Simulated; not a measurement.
**Charge state 0 of Ge_Al in AlN (P6_3mc)**

Aim: the structure, spin and electronic states of Ge_Al in AlN (P6_3mc) with charge 0. The model is a cell of 72 host atoms with 1 Al taken out and 1 Ge put in.

Calculated with an electronic-structure code; plane-wave PAW DFT, r2SCAN and HSE06; relaxation and single points of a defect supercell.

Report form: the programs' logs are mostly left out.

## Step 1: Set-up

The cell holds 72 atoms: 35 Al, 36 N and 1 Ge. Its edges and angles: a = 9.320 Å, b = 9.320 Å, c = 9.956 Å, α = 90.0°, β = 90.0°, γ = 120.0°. It derives from AlN (space group P6_3mc). Nearest the centre at fractional (0.444, 0.556, 0.500): Ge34 at 0.00 Å, N11 at 1.89 Å, N43 at 1.89 Å, N35 at 1.89 Å, N40 at 1.90 Å, Al9 at 3.07 Å, Al13 at 3.07 Å, Al41 at 3.07 Å.

Structure file:

The host's dielectric constants go in as inputs: (4.49, 4.49, 4.72) for the electrons alone, (8.15, 8.15, 9.65) with the ions, computed on the host (DFPT, PBEsol, on the r2SCAN cell), and a cell off the functional's own equilibrium shifts the ionic part.

The cell's shortest repeat is 9.3 Å.

The total moment is held at 1 μB.

## Step 2: Geometry, r2SCAN

Each atom starts 0.05 Å or so off its site in a random direction: a symmetric start keeps its symmetry, and would miss off-centre moves and Jahn–Teller distortions. Forces are taken at one point at (¼, ¼, ¼). The electron count is odd, so at least one spin is unpaired; this run locks the moment at 1 μB.

q0_M1.relax/input.yaml reads:

```yaml
crystal:
  lattice:
    - [3.10652185, 3.0e-08, 0.0]
    - [-1.55326095, 2.69032682, 0.0]
    - [0.0, 0.0, 4.97823886]
  atoms:
    - { symbol: Al, position: [0.666667, 0.333333, 0.499203] }
    - { symbol: Al, position: [0.333333, 0.666667, 0.999203] }
    - { symbol: "N", position: [0.666667, 0.333333, 0.880797] }
    - { symbol: "N", position: [0.333333, 0.666667, 0.380797] }
  supercell: [3, 3, 2]
  defects: [{ substitution: { at: 33, symbol: Ge } }]
basis:
  ecutwfc: 500
  xc_grid: 2
hamiltonian:
  xc: r2scan
  pseudopotentials: { kind: paw, paw: { folder: soft_1 } }
kpoints:
  mp_grid: { grid: [1, 1, 1], shift: [0.25, 0.25, 0.25] }
magnetization:
  spin_polarized: true
  initial_magnetization: 1
  spin_locking: { lock_magnetization: hard }
scf:
  occupations: { method: fixed }
  max_iter: 60
output:
  forces: true
  charged_corrections:
    epsilon: [4.49, 4.49, 4.72]
    static_epsilon: [8.15, 8.15, 9.65]
    defect_position: [0.444444, 0.555556, 0.499602]
relax:
  f_tol: 0.02
  max_steps: 60
  random_displacement: { amplitude: 0.05, seed: 6134 }
checkpoint:
  write: "../q0_M1.relax.run"
  compress: false
  write_wavefunctions: true
  write_every: 100000
```

Run with:

```
$ dft run input.yaml --threads 8 --pin off --max-ram 18841MiB --backend cpu --events-out ev --progress --plain --runs-dir out
```

It took 2.7 min on 8 threads of Arm Neoverse V1, shared host; peak memory 2.8 GiB; 20 min of CPU time.

Step by step:

| step | energy less that of the first step (eV) | largest force component (eV/Å) |
| --- | --- | --- |
| 1 | 0.0000 | 2.2059 |
| 2 | -1.6481 | 1.7157 |
| 3 | -2.3608 | 1.2945 |
| 4 | -2.5215 | 0.3493 |
| 5 | -2.5463 | 0.1335 |
| 6 | -2.5487 | 0.0657 |
| 7 | -2.5456 | 0.2714 |
| 8 | -2.5496 | 0.0246 |
| 9 | -2.5497 | 0.0329 |
| 10 | -2.5498 | 0.0036 |

Relaxation step 7 was tried and not accepted.

The atoms that moved most (Å, from the sites as typed, ahead of the random displacement, the mean shift of all atoms taken out):

| atom | dx | dy | dz | length |
| --- | --- | --- | --- | --- |
| Ge34 | -0.004 | -0.183 | 0.060 | 0.193 |
| N11 | -0.141 | -0.024 | -0.102 | 0.175 |
| N40 | 0.005 | 0.053 | 0.166 | 0.174 |
| N35 | 0.129 | -0.017 | -0.097 | 0.162 |
| N43 | -0.002 | -0.094 | 0.028 | 0.099 |
| Al9 | -0.028 | -0.005 | -0.067 | 0.073 |
| Al45 | 0.001 | 0.053 | 0.050 | 0.073 |
| Al33 | 0.027 | -0.004 | -0.065 | 0.071 |

The largest force component ends at 0.0036 eV/Å, within the tolerance of 0.02 eV/Å. The energy fell by 2.55 eV, counted from the randomly displaced start.

Neighbours of Ge34 at the end:

| atom | distance (Å) |
| --- | --- |
| N43 | 1.983 |
| N35 | 1.983 |
| N11 | 1.991 |
| N40 | 2.019 |
| Al2 | 2.939 |
| Al26 | 2.942 |
| Al13 | 3.000 |
| Al37 | 3.007 |

## Step 3: Relaxing the atoms, HSE06

A change of functional changes the forces, most of all where a carrier localises, so the structure is relaxed again under HSE06.

q0_M1.hrelax/input.yaml reads:

```yaml
crystal:
  checkpoint: "../q0_M1.relax.run"
  host: checkpoint
basis:
  ecutwfc: 420
  xc_grid: 2
hamiltonian:
  xc: hse06
  pseudopotentials: { kind: paw, paw: { folder: soft_1 } }
kpoints:
  mp_grid: { grid: [1, 1, 1], shift: [0.25, 0.25, 0.25] }
magnetization:
  spin_polarized: true
  initial_magnetization: 1
  spin_locking: { lock_magnetization: hard }
scf:
  occupations: { method: fixed }
  max_iter: 60
output:
  forces: true
  charged_corrections:
    epsilon: [4.49, 4.49, 4.72]
    static_epsilon: [8.15, 8.15, 9.65]
    defect_position: [0.444444, 0.555556, 0.499602]
relax:
  f_tol: 0.03
  max_steps: 40
  escape_saddle: false
checkpoint:
  write: "../q0_M1.hrelax.run"
  compress: false
  write_wavefunctions: true
  write_every: 100000
```

Wall time 7.7 min (8 threads); peak memory 3.3 GiB; 59 min of CPU time.

Step by step:

| step | energy less that of the first step (eV) | largest force component (eV/Å) |
| --- | --- | --- |
| 1 | 0.0000 | 0.1129 |
| 2 | -0.0012 | 0.0692 |
| 3 | -0.0023 | 0.0262 |

The atoms that moved most (Å):

| atom | dx | dy | dz | length |
| --- | --- | --- | --- | --- |
| N40 | 0.000 | 0.001 | -0.012 | 0.012 |
| N43 | -0.001 | -0.010 | 0.004 | 0.010 |
| N11 | 0.006 | 0.006 | 0.003 | 0.009 |
| N35 | -0.006 | 0.005 | 0.002 | 0.008 |

The largest force component ends at 0.0262 eV/Å, within the tolerance of 0.03 eV/Å. The energy fell by 0.00 eV.

Neighbours of Ge34 at the end:

| atom | distance (Å) |
| --- | --- |
| N35 | 1.974 |
| N43 | 1.977 |
| N11 | 1.981 |
| N40 | 2.007 |
| Al2 | 2.932 |
| Al26 | 2.936 |
| Al13 | 2.997 |
| Al37 | 3.004 |

## Step 4: Levels and charges at this geometry

This run also reports how far each state near the gap is spread, and the spin density at the nuclei.

q0_M1.hyb/input.yaml reads:

```yaml
crystal:
  checkpoint: "../q0_M1.hrelax.run"
  host: checkpoint
basis:
  ecutwfc: 420
  xc_grid: 2
hamiltonian:
  xc: hse06
  pseudopotentials: { kind: paw, paw: { folder: soft_1 } }
kpoints:
  mp_grid: { grid: [1, 1, 1], shift: [0.25, 0.25, 0.25] }
magnetization:
  spin_polarized: true
  initial_magnetization: 1
  spin_locking: { lock_magnetization: hard }
scf:
  occupations: { method: fixed }
  max_iter: 60
output:
  forces: true
  charged_corrections:
    epsilon: [4.49, 4.49, 4.72]
    static_epsilon: [8.15, 8.15, 9.65]
    defect_position: [0.444444, 0.555556, 0.499602]
  eigenvalues: true
  eigenstates: { localisation: true }
  populations: true
  efg: {}
  write_density: true
  write_potential: true
  volumetric_format: npy
checkpoint:
  read: "../q0_M1.hrelax.run"
  write: "../q0_M1.hyb.run"
  compress: false
  write_wavefunctions: false
  write_every: 100000
```

The job ended after 2.2 min (8 threads; peak memory 2.9 GiB; 16 min of CPU time).

From eigenstates.tsv, first k-point; energies on the run's zero. The participation number counts the atoms that a state is spread over, of 72; bands count from 0.

| spin | band | energy (eV) | occupation | participation | largest share on | share |
| --- | --- | --- | --- | --- | --- | --- |
| down | 143 | 5.758 | 1.00 | 44.5 | N52 | 0.04 |
| down | 144 | 5.774 | 1.00 | 44.1 | N11 | 0.04 |
| down | 145 | 5.954 | 1.00 | 45.7 | N35 | 0.04 |
| down | 146 | 5.981 | 1.00 | 37.9 | N27 | 0.04 |
| down | 147 | 5.998 | 1.00 | 37.4 | N4 | 0.05 |
| down | 148 | 6.129 | 1.00 | 46.5 | N40 | 0.03 |
| down | 149 | 12.224 | 0.00 | 10.5 | Ge34 | 0.23 |
| down | 150 | 12.899 | 0.00 | 46.9 | Ge34 | 0.08 |
| down | 151 | 13.031 | 0.00 | 60.5 | Ge34 | 0.04 |
| down | 152 | 13.198 | 0.00 | 63.6 | Ge34 | 0.04 |
| down | 153 | 13.247 | 0.00 | 64.5 | Ge34 | 0.03 |
| up | 144 | 5.750 | 1.00 | 43.8 | N55 | 0.04 |
| up | 145 | 5.925 | 1.00 | 46.1 | N20 | 0.03 |
| up | 146 | 5.965 | 1.00 | 38.4 | N36 | 0.05 |
| up | 147 | 5.972 | 1.00 | 37.7 | N27 | 0.04 |
| up | 148 | 6.106 | 1.00 | 46.5 | N27 | 0.03 |
| up | 149 | 10.559 | 1.00 | 7.2 | Ge34 | 0.28 |
| up | 150 | 12.706 | 0.00 | 27.9 | Ge34 | 0.13 |
| up | 151 | 12.982 | 0.00 | 56.8 | Ge34 | 0.05 |
| up | 152 | 13.149 | 0.00 | 61.5 | Ge34 | 0.04 |
| up | 153 | 13.192 | 0.00 | 63.0 | Ge34 | 0.04 |
| up | 154 | 13.329 | 0.00 | 66.6 | Al50 | 0.03 |

Under HSE06 at one point at (¼, ¼, ¼), the highest filled state is spin up, spread over 7 of 72 atoms, and the lowest empty one, 1.66 eV above it, is spin down, spread over 10 of 72 atoms.

Valence electrons by atom (Löwdin), nearest atoms first, with the excess over far atoms of the same element, which can also hold differences between inequivalent host sites (the log counts sites from 0):

| atom | distance from the centre (Å) | electrons | excess |
| --- | --- | --- | --- |
| Ge34 | 0.20 | 13.068 | - |
| N43 | 1.78 | 5.941 | -0.107 |
| N35 | 2.03 | 5.972 | -0.076 |
| N11 | 2.03 | 5.973 | -0.075 |
| N40 | 2.06 | 5.975 | -0.074 |
| Al41 | 3.04 | 1.891 | 0.004 |
| Al42 | 3.09 | 1.890 | 0.004 |
| Al66 | 3.09 | 1.892 | 0.005 |

The largest moments in the atoms' spheres: N11 0.13, N35 0.12, N40 0.11, Ge34 0.10, N59 0.01, N47 0.01 μB.

Contact couplings A = (2/3) μ0 ge μB gN μN ρs / (2S h), for each element's most abundant magnetic isotope:

| atom | isotope | distance from the centre (Å) | contact spin density (e/Å³) | A (MHz) |
| --- | --- | --- | --- | --- |
| Ge34 | 73Ge | 0.20 | 25.6 | -593.4 |
| N40 | 14N | 2.06 | 1.51 | 72.4 |
| N11 | 14N | 2.03 | 1.51 | 72.3 |
| N35 | 14N | 2.03 | 1.48 | 71.0 |
| Al45 | 27Al | 3.15 | 0.0768 | 13.3 |
| Al26 | 27Al | 3.09 | -0.0593 | -10.2 |
| Al2 | 27Al | 3.09 | -0.0504 | -8.7 |
| Al53 | 27Al | 5.35 | 0.0455 | 7.9 |
| Al29 | 27Al | 5.36 | 0.0440 | 7.6 |
| Al37 | 27Al | 3.11 | -0.0421 | -7.3 |

Spin density in the ac plane at fractional y = 0.556, through the centre, with atoms of Al and N and Ge within 0.45 Å of it.

Ten even steps from '0' (-0.06 e/Å³) to '9' (0.29 e/Å³), each cell a mean:
```
11111111111111111111111111
11111111111111111111111111
11111111111111111111111111
11111111111221111111111111
11111111112222111111111111
11111111112221111111111111
11111111112332111111111111
11111111124973111111111111
11111111112332111111111111
11111111111111111111111111
11111111122222111111111111
11111111122012111111111111
11111111112121111111111111
11111111111211111111111111
11111111111111111111111111
11111111111111111111111111
11111111111111111111111111
11111111111111111111111111
11121111111111111111211111
11111111111111111111111111
11111111111111111111111111
11111111111111111111111111
11111111111111111111111111
11111111111111111111111111
```
Columns run along a (9.3 Å), rows up along c (10.0 Å). Atoms in or near the plane, at fractional coordinates: Al at (0.11, 0.50), N at (0.11, 0.19), Al at (0.11, 0.00), N at (0.11, 0.69), Ge at (0.43, 0.51), N at (0.44, 0.19), Al at (0.45, 0.00), N at (0.45, 0.71), Al at (0.78, 0.50), N at (0.78, 0.19), Al at (0.78, 0.00), N at (0.78, 0.69).

Valence density in the ac plane at fractional y = 0.556, through the centre, with atoms of Al and N and Ge within 0.45 Å of it. It is the smooth field of the valence electrons, not physical close to the nuclei.

Values in e/Å³, 13 rows by 16 columns, each cell a mean:
```
 0  0  0  0  1  0  0  0  0  0  0  0  0  0  0  1
 0  0  0  0  0  0  0  0  0  0  0  0  0  0  0  0
 0  0  0  0  0  0  0  1  0  0  0  0  0  0  0  0
 1  2  2  1  0  0  2  3  1  0  0  1  3  2  0  0
 1  2  2  0  0  0  1  2  1  0  0  1  2  1  0  0
 0  0  0  0  0  0  2  4  1  0  0  0  0  0  0  0
 0  0  0  0  0  0  6 15  1  0  0  0  0  0  0  0
 0  0  0  0  0  0  0  0  0  0  0  0  0  0  0  0
 0  0  0  0  0  0  0  0  0  0  0  0  0  0  0  0
 0  1  1  0  0  0  1  1  1  0  0  1  1  1  0  0
 1  3  3  1  0  0  2  3  1  0  0  1  3  2  0  0
 0  1  1  0  0  0  1  1  0  0  0  0  1  1  0  0
 0  0  0  0  0  0  0  0  0  0  0  0  0  0  0  0
```
Columns run along a (9.3 Å), rows up along c (10.0 Å). Atoms in or near the plane, at fractional coordinates: Al at (0.11, 0.50), N at (0.11, 0.19), Al at (0.11, 0.00), N at (0.11, 0.69), Ge at (0.43, 0.51), N at (0.44, 0.19), Al at (0.45, 0.00), N at (0.45, 0.71), Al at (0.78, 0.50), N at (0.78, 0.19), Al at (0.78, 0.00), N at (0.78, 0.69).

Electrostatic potential energy in the ac plane at fractional y = 0.556, through the centre, with atoms of Al and N and Ge within 0.45 Å of it. With pseudopotentials it is smooth inside the atoms' cores, unlike the true potential.

Ten even steps from '_' (-34 eV) to '@' (11 eV), each cell a mean:
```
##**%%@@####@@@@@@####@@%%**##@@@@%%**##@@%%**%%@@@@
@@##******%%@@@@@@%%******##@@@@@@@@%%******##@@@@@@
@@@@%%%%@@@@@@@@@@@@@@%%%%@@@@@@@@@@@@%%%%%%@@@@@@@@
@@@@@@@@@@@@@@@@@@@@@@@@@@@@@@@@@@@@@@@@@@@@@@@@@@@@
@@@@@@@@@@@@%%##%%@@@@@@@@@@@@%%##%%@@@@@@@@@@%%%%%%
%%%%##**%%%%##**##%%##====##%%##**%%@@%%**%%@@%%**##
%%**..__--%%%%##%%%%::____==%%####%%##::__::##%%####
@@++____::%%@@@@@@@@==__..**@@@@@@@@##..__..##@@%%@@
@@%%==--**@@@@@@@@@@%%****%%@@@@@@@@@@++--++@@@@@@@@
@@%%####%%@@@@@@@@@@##****%%@@@@@@@@@@######%%@@@@@@
%%**####**##@@@@@@##======++##@@@@@@##**##****%%@@@@
####@@@@##**@@@@%%++==++++==##@@@@%%**%%@@@@**%%@@@@
##**%%@@**##@@@@@@**==++====##@@@@%%**##@@%%**%%@@@@
@@##******%%@@@@@@%%**++++##@@@@@@@@%%******##@@@@@@
@@@@%%%%@@@@@@@@@@@@@@%%%%@@@@@@@@@@@@@@%%%%@@@@@@@@
@@@@@@@@@@@@@@@@@@@@@@@@@@@@@@@@@@@@@@@@@@@@@@@@@@@@
@@@@@@@@@@@@%%%%%%@@@@@@@@@@@@%%%%@@@@@@@@@@@@%%%%%%
%%@@####%%%%######@@%%####@@%%####%%@@%%##%%@@%%####
%%++..__==%%####%%%%==__..++%%####%%##--__::##%%####
@@==____::%%@@%%@@%%::____==@@%%%%@@##..____**@@@@@@
@@##==--**@@@@@@@@@@##--==%%@@@@@@@@@@++--++%%@@@@@@
@@%%####%%@@@@@@@@@@%%####%%@@@@@@@@@@######@@@@@@@@
%%**####**##@@@@@@##**####**%%@@@@@@##**##**##%%@@@@
##**@@@@##**@@@@@@**##@@@@**##@@@@%%**%%@@@@**%%@@@@
```
Columns run along a (9.3 Å; values clipped at the 3rd and 97th percentile), rows up along c (10.0 Å). Atoms in or near the plane, at fractional coordinates: Al at (0.11, 0.50), N at (0.11, 0.19), Al at (0.11, 0.00), N at (0.11, 0.69), Ge at (0.43, 0.51), N at (0.44, 0.19), Al at (0.45, 0.00), N at (0.45, 0.71), Al at (0.78, 0.50), N at (0.78, 0.19), Al at (0.78, 0.00), N at (0.78, 0.69).

## Step 5: Outcome

```json
{
 "charge": "0",
 "total moment": "1.00 μB, locked in the input",
 "energy gained in the first finished relaxation of this state as set up": "2.55 eV, from the randomly displaced start",
 "largest displacement from the ideal sites (HSE06)": "0.20 Å, counted against the far atoms",
 "neighbours of Ge34 (HSE06)": "N 1.97, N 1.98, N 1.98, N 2.01, Al 2.93, Al 2.94 Å",
 "move of Ge34 off its site": "0.20 Å",
 "highest filled state at the first k-point": "spin up, spread over 7 of 72 atoms",
 "lowest empty state at the first k-point": "1.66 eV above it, spin down, spread over 10 of 72 atoms",
 "largest moment in an atom's sphere": "0.13 μB on N11, 2.0 Å from the centre; 2 others come within a tenth of that",
 "largest contact hyperfine coupling": "-593 MHz (73Ge, Ge34)"
}
```

At charge 0 the cell relaxes by 2.55 eV from its start (a figure that depends in part on that start) in its first finished relaxation; after the last one (HSE06) atoms stand up to 0.20 Å from the ideal sites; at the first k-point the highest filled state is spread over 7 of 72 atoms and the lowest empty one lies 1.66 eV above it. The energy fell by 2.550 eV from the randomly displaced start; against the sites as typed, Ge34 ends farthest off, by 0.19 Å, once the mean shift is taken out. Under HSE06, from the first step to the last the energy fell by 0.002 eV, and the largest move was 0.012 Å (N40). Keep in mind: one k-point off the zone centre stands for the whole zone.

[Logs are printed without paths, hosts, clocks, repeated set-up lines and the standing remarks that a program may print on its own settings, such as how far it seeks lower states.]

[Hosts, paths, dates, database ids (printed as entryN), source tags and the programs' standing remarks are cut or masked in the printed files.]

[A defect's name tells the site on which it was built; relaxed atoms can leave that site.]

[For some hosts the program warned that the k-mesh of the response run may be too coarse for force constants and the static dielectric constant; such warnings are not shown here.]
